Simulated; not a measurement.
In doubt: masses and optical values from hybrid runs of this build are listed as unsure (in some of the runs), which bears on the screening that GW takes from such a start.

Consider CsSnBr3 (Pm-3m).

```cif
data_structure
_symmetry_space_group_name_H-M 'P 1'
_symmetry_Int_Tables_number 1
_cell_length_a 5.8390
_cell_length_b 5.8390
_cell_length_c 5.8390
_cell_angle_alpha 90.000
_cell_angle_beta 90.000
_cell_angle_gamma 90.000
_cell_volume 199.07
loop_
_atom_site_label
_atom_site_type_symbol
_atom_site_fract_x
_atom_site_fract_y
_atom_site_fract_z
_atom_site_occupancy
Cs1 Cs 0.00000 0.00000 0.00000 1
Sn2 Sn 0.50000 0.50000 0.50000 1
Br3 Br 0.50000 0.00000 0.50000 1
Br4 Br 0.50000 0.50000 0.00000 1
Br5 Br 0.00000 0.50000 0.50000 1
```

The cell and positions are those that the Materials Project relaxed with its own functionals (PBE, PBE+U or r2SCAN), kept fixed. Spin-orbit coupling is left out unless a run names it.

Gaps computed with an electronic-structure code without a self-energy: HSE06 0.93 eV.

Question: What gap should G0W0 on HSE06 give (4×4×4 mesh, 914 empty bands, screening to 160 eV, hard PAW files)?

About 1.43 eV: on its mesh the run moves the gap from 0.93 eV by +0.50 eV. Bands and cutoff are finite, so the gap is not at the basis limit. The miss can reach some tenths of an eV and take either sign; the mesh is an error of its own. The 4×4×4 mesh is coarse for this cell (its supercell is 23 Å along the shortest edge). The RPA ε∞ on it, from the HSE06 start, is 8.73; such meshes misread the long-range screening, most where the gap is narrow. This is the ideal cubic cell; many perovskites, halides above all, are cubic only on average, and local tilts or off-centring can widen the gap. The many-body steps are scalar-relativistic: spin-orbit coupling is not in them.

Wall times in the study that this comes from, which may hold more runs than are used here (HSE06, CsSnBr3, 5 atoms, k-mesh 4×4×4), all on 1 × NVIDIA H100 80GB HBM3 (shared by up to 3 runs) with 4 threads of AMD EPYC 7R13 (Zen 3), shared host:

| run | cutoff | empty bands | screening cutoff | frequencies | wall time |
| --- | --- | --- | --- | --- | --- |
| SCF and bands | 420 eV | – | – | – | 20 s |
| G0W0 | 680 eV | 914 | 160 eV | contour deformation | 2.6 min |

[Paths, hosts, dates, memory and timing lines, banners, echoed tables and standing remarks are left out of the program output.]

[Logs are printed without paths, hosts, clocks, repeated set-up lines and the standing remarks that a program may print on its own settings, such as how far it seeks lower states.]

[Runs of the session that timed out or met a known fault of the program may be left out.]

[Cells called generated may have been cut or substituted from an entry of the Crystallography Open Database or the Materials Project.]

[Hosts, paths, dates, database ids (printed as entryN), source tags and the programs' standing remarks are cut or masked in the printed files.]
